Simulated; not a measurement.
## Charge state 0 of O_i (4-fold void) in ThSiO4 (I4_1/amd)

Wanted: the geometry of O_i (4-fold void) at charge 0 in ThSiO4 (I4_1/amd), and the states that it brings. We take a cell of 48 host atoms with 1 O put in.

Main program and level: unnamed code; plane-wave PAW DFT, PBEsol; relaxation and single points of a defect supercell.

## 1. The structure

The cell holds 49 atoms: 8 Th, 8 Si and 33 O. Its edges and angles: a = 9.515 Å, b = 9.515 Å, c = 10.083 Å, α = 58.0°, β = 58.0°, γ = 64.0°. It derives from ThSiO4 (space group I4_1/amd). Nearest the centre at fractional (0.750, 0.750, 0.516): O49 at 0.00 Å, O24 at 2.01 Å, O43 at 2.01 Å, O32 at 2.01 Å, O35 at 2.01 Å, Si12 at 2.36 Å, Th4 at 2.68 Å, O18 at 2.90 Å.

Known beforehand: the electronic dielectric constant, (3.70, 3.70, 3.93), and the static one, (13.47, 13.47, 11.97), computed on the host (DFPT, PBEsol).

The cell's shortest repeat is 9.5 Å.

Spin is on, and the cell's moment is fixed at 2 μB.

## 2. Geometry, PBEsol

Each atom starts 0.05 Å or so off its site in a random direction: a symmetric start keeps its symmetry, and would miss off-centre moves and Jahn–Teller distortions. Forces are taken at one point at (¼, ¼, ¼). The moment is locked at 2 μB to get this spin state; other moments, where tried, are runs of their own.

File q0_M2.relax/input.yaml:

```yaml
crystal:
  lattice:
    - [0.0, 7.12975487, 6.30160584]
    - [7.12975487, 0.0, 6.30160584]
    - [7.12975487, 7.12975487, 0.0]
  atoms:
    - { symbol: Th, position: [0.0, 0.0, 0.5] }
    - { symbol: Th, position: [0.25, 0.25, 0.75] }
    - { symbol: Th, position: [0.5, 0.5, 0.0] }
    - { symbol: Th, position: [0.75, 0.75, 0.25] }
    - { symbol: Th, position: [0.125, 0.625, 0.375] }
    - { symbol: Th, position: [0.375, 0.875, 0.625] }
    - { symbol: Th, position: [0.625, 0.125, 0.875] }
    - { symbol: Th, position: [0.875, 0.375, 0.125] }
    - { symbol: Si, position: [0.0, 0.0, 0.0] }
    - { symbol: Si, position: [0.25, 0.25, 0.25] }
    - { symbol: Si, position: [0.5, 0.5, 0.5] }
    - { symbol: Si, position: [0.75, 0.75, 0.75] }
    - { symbol: Si, position: [0.125, 0.625, 0.875] }
    - { symbol: Si, position: [0.375, 0.875, 0.125] }
    - { symbol: Si, position: [0.625, 0.125, 0.375] }
    - { symbol: Si, position: [0.875, 0.375, 0.625] }
    - { symbol: O, position: [0.24484005, 0.42207044, 0.25515995] }
    - { symbol: O, position: [0.49484005, 0.67207044, 0.50515995] }
    - { symbol: O, position: [0.74484005, 0.92207044, 0.75515995] }
    - { symbol: O, position: [0.99484005, 0.17207044, 0.00515995] }
    - { symbol: O, position: [0.11984005, 0.79707044, 0.70292956] }
    - { symbol: O, position: [0.36984005, 0.04707044, 0.95292956] }
    - { symbol: O, position: [0.61984005, 0.29707044, 0.20292956] }
    - { symbol: O, position: [0.86984005, 0.54707044, 0.45292956] }
    - { symbol: O, position: [0.04707044, 0.36984005, 0.63015995] }
    - { symbol: O, position: [0.29707044, 0.61984005, 0.88015995] }
    - { symbol: O, position: [0.54707044, 0.86984005, 0.13015995] }
    - { symbol: O, position: [0.79707044, 0.11984005, 0.38015995] }
    - { symbol: O, position: [0.17207044, 0.99484005, 0.82792956] }
    - { symbol: O, position: [0.42207044, 0.24484005, 0.07792956] }
    - { symbol: O, position: [0.67207044, 0.49484005, 0.32792956] }
    - { symbol: O, position: [0.92207044, 0.74484005, 0.57792956] }
    - { symbol: O, position: [0.07792956, 0.25515995, 0.24484005] }
    - { symbol: O, position: [0.32792956, 0.50515995, 0.49484005] }
    - { symbol: O, position: [0.57792956, 0.75515995, 0.74484005] }
    - { symbol: O, position: [0.82792956, 0.00515995, 0.99484005] }
    - { symbol: O, position: [0.20292956, 0.88015995, 0.29707044] }
    - { symbol: O, position: [0.45292956, 0.13015995, 0.54707044] }
    - { symbol: O, position: [0.70292956, 0.38015995, 0.79707044] }
    - { symbol: O, position: [0.95292956, 0.63015995, 0.04707044] }
    - { symbol: O, position: [0.13015995, 0.45292956, 0.86984005] }
    - { symbol: O, position: [0.38015995, 0.70292956, 0.11984005] }
    - { symbol: O, position: [0.63015995, 0.95292956, 0.36984005] }
    - { symbol: O, position: [0.88015995, 0.20292956, 0.61984005] }
    - { symbol: O, position: [0.00515995, 0.82792956, 0.17207044] }
    - { symbol: O, position: [0.25515995, 0.07792956, 0.42207044] }
    - { symbol: O, position: [0.50515995, 0.32792956, 0.67207044] }
    - { symbol: O, position: [0.75515995, 0.57792956, 0.92207044] }
  supercell: [1, 1, 1]
  defects: [{ interstitial: { symbol: O, position: [0.75, 0.75, 0.515796] } }]
basis:
  ecutwfc: 420
  xc_grid: 2
hamiltonian:
  xc: pbesol
kpoints:
  mp_grid: { grid: [1, 1, 1], shift: [0.25, 0.25, 0.25] }
magnetization:
  spin_polarized: true
  initial_magnetization: 2
  spin_locking: { lock_magnetization: hard }
scf:
  occupations: { method: fixed }
  max_iter: 100
output:
  forces: true
  charged_corrections: { epsilon: [3.7, 3.7, 3.93], static_epsilon: [13.47, 13.47, 11.97] }
relax:
  f_tol: 0.02
  max_steps: 80
  random_displacement: { amplitude: 0.05, seed: 1697 }
checkpoint:
  write: "../q0_M2.relax.run"
  compress: false
  write_wavefunctions: true
  write_every: 100000
```

Started as:

```bash
$ dft run input.yaml --threads 4 --pin off --max-ram 7536MiB --backend cpu --events-out ev --progress --plain --runs-dir out
```

Numbers of over 12 decimals in the logs are rounded to 6 here.

The log of the run:

```text
[... repeated set-up lines and file paths are left out, and long positions are rounded to six places ...]
Engine: dft, aarch64-unknown-linux-gnu
Pseudopotentials: kind: paw
Pseudopotential: Th, paw, valence charge 12, recommended cutoff 420 eV (normal), Th.paw
Pseudopotential: Si, paw, valence charge 4, recommended cutoff 420 eV (normal), Si.paw
Pseudopotential: O, paw, valence charge 6, recommended cutoff 420 eV (normal), O.paw
Functional definition: PBEsol
  exchange = pbesol_x
  correlation = pbesol_c
Crystal: 49 atoms, lattice volume = 640.664 Å³
Basis set: ecut = 420 eV, 12505 PW (Γ), exchange–correlation on 128×128×144 points (8 copies of the dense FFT grid, shifted against one another)
Bands: 213, of which v1, the nominal top of the filled ones, is band 163 counted from 1 (162 counted from 0)
Symmetry: 1 space group operations
k-points: 1
Non-local potential: Th, projectors of the file, l = 0: 3, l = 1: 2, l = 2: 2, l = 3: 3
Non-local potential: Si, projectors of the file, l = 0: 2, l = 1: 2, l = 2: 2
Non-local potential: O, projectors of the file, l = 0: 2, l = 1: 2, l = 2: 1
PAW form: soft (Blöchl's): semilocal exchange-correlation on the pseudo side does not see the compensation charge
PAW frozen core: Th, regenerated for the run's functional, and the local potential with it (the file was generated under x = pbe(κ = 0.804, μ = 0.219515), c = pbe(β = 0.066725))
PAW frozen core: Si, regenerated for the run's functional, and the local potential with it (the file was generated under x = pbe(κ = 0.804, μ = 0.219515), c = pbe(β = 0.066725))
PAW frozen core: O, regenerated for the run's functional, and the local potential with it (the file was generated under x = pbe(κ = 0.804, μ = 0.219515), c = pbe(β = 0.066725))
PAW one-centre angular grid: Th, 590 points (default); XC on 64 Gauss nodes
PAW one-centre angular grid: Si, 110 points (default); XC on 64 Gauss nodes
PAW one-centre angular grid: O, 110 points (default); XC on 64 Gauss nodes
Initial density: superposition of atomic densities (chi_scale 0.1, normalization cell, long waves kept (reshape's long-wave potential 0.12 eV rms))
Starting moments: Σ|m| = 2 μB on 49 of 49 sites
Initial wavefunctions: pseudopotential atomic-orbital guess
Functional: x = pbesol(κ = 0.804, μ = 0.123457), c = pbesol(β = 0.046)
SCF iter   1: F=—  HF=-128018.891072 eV  |F-HF|=—  |Δ(HF+E_count)|=         —  Δρ=5.63e-2 (↑5.33e-2 ↓5.63e-2)  dr2=1.62e2  dr2_m=2.54e-1  M=2.000 μB ∫|m|=2.028 μB  β_m=0.30  ethr=3.10e-3  ⟨swp⟩=4.0  Hψ=1386  notcnv=0  defer=74
preconditioner: auto → Resta (q_TF=auto, 2.438 Å⁻¹)  ε∞=5.7  [insulator: Δε(μ)=0.053 eV  Ē_g=11.864 eV  n_scr=160 (ndim 8)  ℏωp=25.8 eV  f_vac=0.000  ε∞_Penn≈5.7]
spin=Collinear: Resta preconditioning applied to the charge; magnetization (m = ρ↑ − ρ↓) channel mixes plain (no charge-response kernel on spin).
SCF iter   2: F=—  HF=-128009.454589 eV  |F-HF|=—  |Δ(HF+E_count)|=    9.44e0  Δρ=4.10e-2 (↑4.10e-2 ↓3.18e-2)  dr2=3.58e1  dr2_m=9.14e-1  M=2.000 μB ∫|m|=2.052 μB  β_m=0.30  ethr=3.10e-3  ⟨swp⟩=3.5  Hψ=793  notcnv=0  defer=86
SCF iter   3: F=—  HF=-128004.476638 eV  |F-HF|=—  |Δ(HF+E_count)|=    4.98e0  Δρ=2.58e-2 (↑2.58e-2 ↓2.18e-2)  dr2=1.25e1  dr2_m=1.14e0  M=2.000 μB ∫|m|=2.075 μB  β_m=0.43  ethr=3.10e-3  ⟨swp⟩=3.5  Hψ=715  notcnv=0  defer=88
SCF iter   4: F=—  HF=-128002.559852 eV  |F-HF|=—  |Δ(HF+E_count)|=    1.92e0  Δρ=1.10e-2 (↑8.40e-3 ↓1.10e-2)  dr2=2.50e0  dr2_m=1.27e-1  M=2.000 μB ∫|m|=2.088 μB  β_m=0.53  ethr=3.10e-3  ⟨swp⟩=3.5  Hψ=671  notcnv=0  defer=87
SCF iter   5: F=—  HF=-128002.287669 eV  |F-HF|=—  |Δ(HF+E_count)|=   2.72e-1  Δρ=4.69e-3 (↑4.17e-3 ↓4.69e-3)  dr2=7.65e-1  dr2_m=8.05e-3  M=2.000 μB ∫|m|=2.120 μB  β_m=0.58  ethr=7.66e-4  ⟨swp⟩=4.5  Hψ=667  notcnv=0  defer=94
SCF iter   6: F=—  HF=-128002.207143 eV  |F-HF|=—  |Δ(HF+E_count)|=   8.05e-2  Δρ=2.63e-3 (↑2.63e-3 ↓1.92e-3)  dr2=2.31e-1  dr2_m=4.40e-3  M=2.000 μB ∫|m|=2.119 μB  β_m=0.75  ethr=2.35e-4  ⟨swp⟩=3.5  Hψ=481  notcnv=0  defer=96
SCF iter   7: F=—  HF=-128002.189017 eV  |F-HF|=—  |Δ(HF+E_count)|=   1.81e-2  Δρ=1.10e-3 (↑1.10e-3 ↓1.09e-3)  dr2=2.87e-2  dr2_m=2.33e-3  M=2.000 μB ∫|m|=2.111 μB  β_m=0.74  ethr=7.10e-5  ⟨swp⟩=4.5  Hψ=683  notcnv=0  defer=96
SCF iter   8: F=—  HF=-128002.188369 eV  |F-HF|=—  |Δ(HF+E_count)|=   6.47e-4  Δρ=6.06e-4 (↑6.06e-4 ↓5.33e-4)  dr2=6.65e-3  dr2_m=7.17e-4  M=2.000 μB ∫|m|=2.109 μB  β_m=0.73  ethr=8.79e-6  ⟨swp⟩=4.5  Hψ=609  notcnv=0  defer=96
SCF iter   9: F=—  HF=-128002.189208 eV  |F-HF|=—  |Δ(HF+E_count)|=   8.38e-4  Δρ=2.19e-4 (↑1.85e-4 ↓2.19e-4)  dr2=6.47e-4  dr2_m=1.27e-4  M=2.000 μB ∫|m|=2.107 μB  β_m=0.84  ethr=2.04e-6  ⟨swp⟩=2.5  Hψ=687  notcnv=0  defer=96
SCF iter  10: F=—  HF=-128002.189239 eV  |F-HF|=—  |Δ(HF+E_count)|=   3.17e-5  Δρ=1.08e-4 (↑8.06e-5 ↓1.08e-4)  dr2=1.68e-4  dr2_m=7.14e-6  M=2.000 μB ∫|m|=2.107 μB  β_m=0.76  ethr=1.98e-7  ⟨swp⟩=3.0  Hψ=665  notcnv=0  defer=96
SCF iter  11: F=—  HF=-128002.189216 eV  |F-HF|=—  |Δ(HF+E_count)|=   2.38e-5  Δρ=5.20e-5 (↑2.92e-5 ↓5.20e-5)  dr2=2.75e-5  dr2_m=2.51e-6  M=2.000 μB ∫|m|=2.107 μB  β_m=0.75  ethr=5.15e-8  ⟨swp⟩=2.0  Hψ=652  notcnv=0  defer=96
SCF iter  12: F=-128002.189213 eV  HF=-128002.189214 eV  |F-HF|=1.02e-6  |Δ(HF+E_count)|=   1.36e-6  Δρ=1.62e-5 (↑9.03e-6 ↓1.62e-5)  dr2=2.67e-6  dr2_m=3.44e-7  M=2.000 μB ∫|m|=2.107 μB  ethr=3.07e-9  ⟨swp⟩=4.0  Hψ=1123  notcnv=0
SCF 1 converged in 12 iterations: F = -128002.189213 eV  dr2 = 2.67e-6
  greatest PAW one-centre occupation: 0.980 electrons in one spin orbital (limit 2), on the Th atom at site 7 (counted from 0), in its partial waves of l = 0
relax step   1: F+E_penalty+E_count = -128002.18921326 eV  Δ(F+E_penalty+E_count) = +0.000e0 eV  max|allowed force component| = 3.326e0 eV/Å  Δτ_max = 0.0000 Å  (12 SCF iters, dr2 threshold 1.00e-5 eV, accepted)
[... the SCF cycles and remarks between the steps are left out from here to the last step ...]
relax step   2: F+E_penalty+E_count = -128004.20467262 eV  Δ(F+E_penalty+E_count) = -2.015e0 eV  max|allowed force component| = 1.595e0 eV/Å  Δτ_max = 0.1948 Å  (7 SCF iters, dr2 threshold 1.00e-4 eV, accepted)
relax step   3: F+E_penalty+E_count = -128004.99701732 eV  Δ(F+E_penalty+E_count) = -7.923e-1 eV  max|allowed force component| = 6.491e-1 eV/Å  Δτ_max = 0.1936 Å  (7 SCF iters, dr2 threshold 1.00e-4 eV, accepted)
relax step   4: F+E_penalty+E_count = -128005.09861867 eV  Δ(F+E_penalty+E_count) = -1.016e-1 eV  max|allowed force component| = 3.336e-1 eV/Å  Δτ_max = 0.0581 Å  (6 SCF iters, dr2 threshold 6.98e-5 eV, accepted)
relax step   5: F+E_penalty+E_count = -128005.13037764 eV  Δ(F+E_penalty+E_count) = -3.176e-2 eV  max|allowed force component| = 1.220e-1 eV/Å  Δτ_max = 0.0410 Å  (6 SCF iters, dr2 threshold 1.84e-5 eV, accepted)
relax step   6: F+E_penalty+E_count = -128005.11912982 eV  Δ(F+E_penalty+E_count) = +1.125e-2 eV  max|allowed force component| = 3.054e-1 eV/Å  Δτ_max = 0.1349 Å  (8 SCF iters, dr2 threshold 1.99e-6 eV, rejected (line search))
relax step   7: F+E_penalty+E_count = -128005.13954458 eV  Δ(F+E_penalty+E_count) = -9.167e-3 eV  max|allowed force component| = 8.229e-2 eV/Å  Δτ_max = 0.0401 Å  (10 SCF iters, accepted)
relax step   8: F+E_penalty+E_count = -128005.14010380 eV  Δ(F+E_penalty+E_count) = -5.592e-4 eV  max|allowed force component| = 7.416e-2 eV/Å  Δτ_max = 0.0486 Å  (7 SCF iters, dr2 threshold 9.06e-7 eV, accepted)
relax step   9: F+E_penalty+E_count = -128005.14170007 eV  Δ(F+E_penalty+E_count) = -1.596e-3 eV  max|allowed force component| = 4.983e-2 eV/Å  Δτ_max = 0.0168 Å  (6 SCF iters, dr2 threshold 2.50e-6 eV, accepted)
relax step  10: F+E_penalty+E_count = -128005.14210107 eV  Δ(F+E_penalty+E_count) = -4.010e-4 eV  max|allowed force component| = 2.805e-2 eV/Å  Δτ_max = 0.0102 Å  (6 SCF iters, dr2 threshold 1.12e-6 eV, accepted)
SCF iter   1: F=—  HF=-128005.141373 eV  |F-HF|=—  |Δ(HF+E_count)|=         —  Δρ=4.41e-4 (↑2.69e-4 ↓4.41e-4)  dr2=9.10e-4  dr2_m=4.20e-4  M=2.000 μB ∫|m|=2.121 μB  β_m=0.30  ethr=2.69e-6  ⟨swp⟩=4.5  Hψ=858  notcnv=0  defer=96
SCF iter   2: F=—  HF=-128005.141430 eV  |F-HF|=—  |Δ(HF+E_count)|=   5.70e-5  Δρ=2.97e-4 (↑2.01e-4 ↓2.97e-4)  dr2=3.67e-4  dr2_m=2.11e-4  M=2.000 μB ∫|m|=2.121 μB  β_m=0.57  ethr=2.79e-7  ⟨swp⟩=1.5  Hψ=445  notcnv=0  defer=85
SCF iter   3: F=—  HF=-128005.141536 eV  |F-HF|=—  |Δ(HF+E_count)|=   1.07e-4  Δρ=1.28e-4 (↑5.97e-5 ↓1.28e-4)  dr2=1.59e-4  dr2_m=2.17e-5  M=2.000 μB ∫|m|=2.121 μB  β_m=0.52  ethr=1.13e-7  ⟨swp⟩=2.0  Hψ=621  notcnv=0  defer=85
SCF iter   4: F=—  HF=-128005.141514 eV  |F-HF|=—  |Δ(HF+E_count)|=   2.20e-5  Δρ=2.28e-5 (↑1.46e-5 ↓2.28e-5)  dr2=5.58e-6  dr2_m=5.23e-7  M=2.000 μB ∫|m|=2.121 μB  β_m=0.56  ethr=4.89e-8  ⟨swp⟩=2.0  Hψ=619  notcnv=0  defer=85
SCF iter   5: F=—  HF=-128005.142265 eV  |F-HF|=—  |Δ(HF+E_count)|=   7.51e-4  Δρ=1.11e-5 (↑8.13e-6 ↓1.11e-5)  dr2=1.50e-6  dr2_m=1.19e-7  M=2.000 μB ∫|m|=2.121 μB  β_m=0.66  ethr=1.71e-9  ⟨swp⟩=2.0  Hψ=587  notcnv=0  defer=85
SCF iter   6: F=—  HF=-128005.142266 eV  |F-HF|=—  |Δ(HF+E_count)|=   2.38e-7  Δρ=3.43e-6 (↑2.76e-6 ↓3.43e-6)  dr2=2.41e-7  dr2_m=7.54e-9  M=2.000 μB ∫|m|=2.121 μB  β_m=0.66  ethr=4.60e-10  ⟨swp⟩=2.0  Hψ=619  notcnv=0  defer=85
SCF iter   7: F=-128005.142266 eV  HF=-128005.142266 eV  |F-HF|=8.29e-10  |Δ(HF+E_count)|=   2.54e-8  Δρ=1.38e-6 (↑1.16e-6 ↓1.38e-6)  dr2=3.89e-8  dr2_m=1.18e-9  M=2.000 μB ∫|m|=2.121 μB  ethr=3.07e-11  ⟨swp⟩=4.0  Hψ=1098  notcnv=0
SCF 11 converged in 7 iterations: F = -128005.142266 eV  dr2 = 3.89e-8
relax step  11: F+E_penalty+E_count = -128005.14226569 eV  Δ(F+E_penalty+E_count) = -1.646e-4 eV  max|allowed force component| = 1.776e-2 eV/Å  Δτ_max = 0.0115 Å  (7 SCF iters, accepted)
NSCF: frozen V_eff on 1 k-points
the band table was solved once a step of the walk had ended and its energy, with any forces and stress, was formed, with the checks that follow a solve (2148 applications of the Hamiltonian). They found nothing against the state; [...]
SCF converged after 7 iterations
Stability checked in part: among states of this total moment the steps that led to this state did not find it unstable. No probe was made; neither looks for a lower state of another moment (fixed_total_moment; see scf.lower_state_search)
Magnetization: 2.0000 μB (164.0000 up, 162.0000 down)
Absolute magnetization: 2.1233 μB (∫|ρ↑−ρ↓|, with the PAW one-centre terms)
Spin contamination: 0.0087 ħ² per cell (⟨S²⟩ above its minimum at these occupations)
Per-site moments (μB) at R_I (Å): [(0.00290487, 0.957143), (-6.102066954902057e-5, 0.972628), (0.000410236, 0.967188), [... 46 left out ...]
Free energy (F): -128005.142266 eV
Harris-Foulkes:  -128005.142266 eV  (|F-HF|=8.29e-10)
Internal energy: -128005.142266 eV  (E = F + TS)
E sigma→0 (E₀):  -128005.142266 eV
Fermi energy:    8.030807 (↑ 7.954972, ↓ 8.030807) eV
--- Per-component energies (eV) ---
  E_band       = -346.115258
  E_kinetic    = 8011.863659
  E_local      = -15604.474437  (includes V_loc(G=0)·N_el)
  E_nonlocal   = 3056.145700
  E_hartree    = 5351.244083
  E_xc         = -5965.647140
  E_vxc        = -4927.106597  (∫ρ·V_xc dr)
  E_paw        = -104013.988670  (= ΣΔE_a)
  E_vpaw       = -1585.110370  (= ΣTr[D̂ρ^β])
  E_aug_tail   = 0.081492  (compensation charges beyond the density's cutoff)
  E_ewald      = -18842.882567
  E_core_change = 2.515615  (= ΣΔE_core)
  E_smearing   = -0.000000  (= −TS)
  E_closure    = -0.000000  (closes the sum)
  Σ components = -128005.142266   (vs F -128005.142266, Δ=0.00e0)
--- Forces (eV/Å), atoms counted from 1 ---
  atom   1  Th     0.00222774     0.01009730    -0.01618032
  atom   2  Th    -0.00300978    -0.00444665     0.00144221
  [... 1 atom left out ...]
  atom   4  Th     0.00577827     0.00529411     0.00947009
  [... 7 atoms left out ...]
  atom  12  Si    -0.00668118    -0.00093169     0.00966635
  [... 3 atoms left out ...]
  atom  16  Si    -0.00050701    -0.01287289     0.01180619
  [... 1 atom left out ...]
  atom  18  O      0.00042981    -0.00010805    -0.00160645
  [... 5 atoms left out ...]
  atom  24  O     -0.00424985     0.00330849    -0.00422102
  [... 7 atoms left out ...]
  atom  32  O      0.00503505     0.00252977     0.00342064
  [... 2 atoms left out ...]
  atom  35  O      0.00177800     0.00183531    -0.00291010
  [... 7 atoms left out ...]
  atom  43  O      0.00244315    -0.01145270    -0.00427693
  [... 1 atom left out ...]
  atom  45  O      0.00071432     0.00011812     0.00176865
  [... 3 atoms left out ...]
  atom  49  O     -0.00364264     0.00871574    -0.00252506
  max |Σ_I F_I| component: 4.10e-5 eV/Å
--- Band table (eV) ---
  k-point 0 ↑: bands = ["-28.7153", "-28.6987", "-28.6837", "-28.6637", [... 205 left out ...] "13.9090", "13.9180", "13.9355", "13.9467"]
  k-point 0 ↓: bands = ["-28.7145", "-28.6993", "-28.6828", "-28.6582", [... 205 left out ...] "13.9157", "13.9221", "13.9387", "13.9492"]
--- Relaxed structure (11 steps of the walk, 10 accepted, 0 SCFs on fresh bases) ---
  F+E_penalty+E_count = -128005.14226569 eV   max|allowed force component| = 1.776e-2 eV/Å
  atoms:
    - { symbol: Th, position: [-0.000299, 0.000421, 0.504580] }
    - { symbol: Th, position: [0.250267, 0.251264, 0.747659] }
    [... 1 atom left out ...]
    - { symbol: Th, position: [0.752997, 0.749541, 0.248410] }
    [... 7 atoms left out ...]
    - { symbol: Si, position: [0.741306, 0.751473, 0.764882] }
    [... 3 atoms left out ...]
    - { symbol: Si, position: [0.876412, 0.366802, 0.628772] }
    [... 1 atom left out ...]
    - { symbol: O, position: [0.496461, 0.671315, 0.503756] }
    [... 5 atoms left out ...]
    - { symbol: O, position: [0.887036, 0.511407, 0.437611] }
    [... 7 atoms left out ...]
    - { symbol: O, position: [0.923124, 0.735080, 0.599898] }
    [... 2 atoms left out ...]
    - { symbol: O, position: [0.563618, 0.763737, 0.765591] }
    [... 7 atoms left out ...]
    - { symbol: O, position: [0.618039, 0.970518, 0.353629] }
    [... 1 atom left out ...]
    - { symbol: O, position: [0.020949, 0.821682, 0.152129] }
    [... 3 atoms left out ...]
    - { symbol: O, position: [0.797289, 0.741721, 0.475519] }
```

It took 1.8 min on 4 threads of Arm Neoverse V2, shared host; peak memory 1.9 GiB.

Relaxation path:

```csv
step,energy less that of the first step (eV),largest force component (eV/Å)
1,0.0000,3.3264
2,-2.0155,1.5951
3,-2.8078,0.6491
4,-2.9094,0.3336
5,-2.9412,0.1220
6,-2.9299,0.3054
7,-2.9503,0.0823
8,-2.9509,0.0742
9,-2.9525,0.0498
10,-2.9529,0.0280
11,-2.9531,0.0178
```

Relaxation step 6 was tried and not accepted.

The atoms that moved most (Å, from the sites as typed, ahead of the random displacement, the mean shift of all atoms taken out):

```csv
atom,dx,dy,dz,length
O49,-0.345,0.045,0.249,0.428
O24,-0.362,0.009,-0.114,0.380
O35,0.210,0.041,-0.033,0.217
O43,0.011,-0.207,0.037,0.210
O45,-0.185,-0.034,0.063,0.199
O32,0.088,0.159,-0.052,0.190
O44,0.011,0.122,-0.073,0.143
Si12,0.118,0.039,-0.043,0.131
```

The largest force component ends at 0.0178 eV/Å, within the tolerance of 0.02 eV/Å. The energy fell by 2.95 eV, counted from the randomly displaced start.

Neighbours of O49 at the end:

```csv
atom,distance (Å)
O32,2.110
O24,2.140
O43,2.300
Th4,2.498
Th5,2.544
O35,2.625
O45,2.679
Si12,2.721
```

[end of part 1 of 3]

[Logs are printed without paths, hosts, clocks, repeated set-up lines and the standing remarks that a program may print on its own settings, such as how far it seeks lower states.]

[Hosts, paths, dates, database ids (printed as entryN), source tags and the programs' standing remarks are cut or masked in the printed files.]

[A defect's name tells the site on which it was built; relaxed atoms can leave that site.]

[For some hosts the program warned that the k-mesh of the response run may be too coarse for force constants and the static dielectric constant; such warnings are not shown here.]
